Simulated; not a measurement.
# Gap against volume in glassy CaAl2SiO6 (130 atoms)

Density of this cell: 2.74 g/cm³. The cell holds 130 atoms: 26 Al, 13 Ca, 78 O and 13 Si. Cell: a = 11.866 Å, b = 11.958 Å, c = 12.110 Å, α = 88.5°, β = 92.2°, γ = 90.1°. The starting structure: 130 atoms (26 Al, 13 Ca, 78 O, 13 Si) placed at random at 2.9 g/cm³, melted at 4500 K for 20 ps at fixed volume with the Morse and Coulomb pair potential with partial charges (Pedone, Malavasi, Menziani, Cormack and Segre, J. Phys. Chem. B 110, 11780 (2006)). Quenched from 4500 K to 300 K at 20 K/ps and fixed volume, held 5 ps.

Calculated with an electronic-structure code: Kohn-Sham DFT, PBE, PAW (set soft_2), plane waves; cutoff 420 eV, Γ point, fixed occupations. The relaxed cell was scaled evenly and the atoms were relaxed at each volume. The gap is that between the highest filled and the lowest empty Kohn-Sham level on the run's k-points.

| volume (Å³/atom) | gap (eV) |
| --- | --- |
| 11.883 | 4.085 |
| 12.411 | 3.952 |
| 12.807 | ? |
| 13.203 | 3.709 |
| 13.599 | 3.591 |
| 13.995 | 3.466 |

Task: Fit a straight line in ln V to the rows given and interpolate to the withheld row.

**Working.**

A volume deformation potential makes the spacing linear in u = ln(V/V0), with V0 = 13.203 Å³ the relaxed volume; v is the spacing.

| u = ln(V/V0) | v (eV) |
| --- | --- |
| -0.105361 | 4.0846 |
| -0.0618757 | 3.952 |
| 0 | 3.709 |
| 0.0295584 | 3.5914 |
| 0.0582683 | 3.4661 |

With n = 5: mean u = -0.0158819, mean v = 3.76062, Σ(u − ū)² = 0.017937, Σ(u − ū)(v − v̄) = -0.068140. Slope b = -0.068140 / 0.017937 = -3.7988; intercept a = v̄ − b ū = 3.7003.

At the withheld volume u = -0.03046, and v = a + b u.

Prediction at 12.807: 3.816 eV. The run gave 3.815 eV, so the fit is high by 0.0012 eV (0.031 % of the value).

The slope, -3.80 eV, says that the spacing narrows on expansion. Among the rows given, the largest miss of the fit is at 12.411, by 0.017 eV (2.7 % of the range of the table).

Limits: The table spans 16 % in volume, wide for a linear law. Semilocal functionals tend to put gaps under measured ones. Only the Γ point is sampled. Atoms move by up to 0.9 Å in these relaxations, so the structure changes along the series. Defect or tail levels can set the spacing of a disordered cell.

Wall times in the study that this comes from, which may hold more runs than are used here (PBE, CaAl2SiO6, 130 atoms, k-mesh 1×1×1, cutoff 420 eV), all on 4 threads of Arm Neoverse V2, shared host:

| run | runs | wall time |
| --- | --- | --- |
| SCF and DOS | 1 | 35 s |
| relaxation of atoms | 5 | 3.9 to 8.1 min each |

[Hosts, paths, dates, database ids (printed as entryN), source tags and the programs' standing remarks are cut or masked in the printed files.]
